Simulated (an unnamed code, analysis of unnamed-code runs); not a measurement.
Entries from a set of simulations; values are calculated unless marked as measured.

## FeSO4 (Pnma): a line between two Fe sites for an added hole

The cell holds 48 atoms: 8 Fe, 8 S and 32 O. Cell: a = 8.316 Å, b = 9.992 Å, c = 11.064 Å, α = 46.2°, β = 60.1°, γ = 73.7°. It derives from FeSO4 (space group Pnma). Nearest the centre at fractional (0.250, 0.250, 0.750): O35 at 1.41 Å, O43 at 1.42 Å, S9 at 2.25 Å, O17 at 2.30 Å, S13 at 2.30 Å, O21 at 2.35 Å, Fe7 at 2.41 Å, Fe8 at 2.42 Å. The cell carries charge +1.

```
method                                        : plane-wave PAW DFT, PBEsol+U; relaxation of all atoms of a supercell at fixed charge in a uniform background; PAW set soft_1 (and 3 further levels or steps)
program                                       : the unnamed code and analysis of the unnamed code runs 0.2.0
settings of one run                           : cutoff 420 eV, 1×1×1 k-mesh, smearing width 0.01 eV, sites (7, 6), host order antiferromagnetic in the unit cell, high spin, PAW set soft 1, cell from the host's, relaxed in a run of its own, Hubbard terms Fe d U_eff 4 eV
cost                                          : 14 runs, 5.1 min in all on 8 threads of Arm Neoverse V2, shared host (the runs of this entry)
notes                                         : The cell carries charge +1 in a uniform background. The run is spin-polarised, with a total moment of -1.00 μB a cell (absolute 32.08). One k-point samples the zone, so gaps and level spacings can miss the band edges. A straight line need not be the lowest path, so the true barrier at this U can be lower, or higher if the ends can still break their symmetry. The magnetic order was assumed and need not be the ground state. The total moment is locked, so a carrier of the other spin direction was not tried. Limits: sampling at the zone centre alone can move energies of charged and open-shell states by tenths of an eV or more in cells of this size; [rest of the remark cut]
barrier forward                               : 0.20 eV
barrier backward                              : 0.20 eV
distance of the two sites without the carrier : 4.83 Å
carrier at the midpoint                       : on one site
```

On this line the hole must cross 0.20 eV to hop 4.83 Å; both ends have the same energy within 0.005 eV. At the midpoint the lowest state found keeps the carrier on one site.

[Logs are printed without paths, hosts, clocks, repeated set-up lines and the standing remarks that a program may print on its own settings, such as how far it seeks lower states.]

[Hosts, paths, dates, database ids (printed as entryN), source tags and the programs' standing remarks are cut or masked in the printed files.]
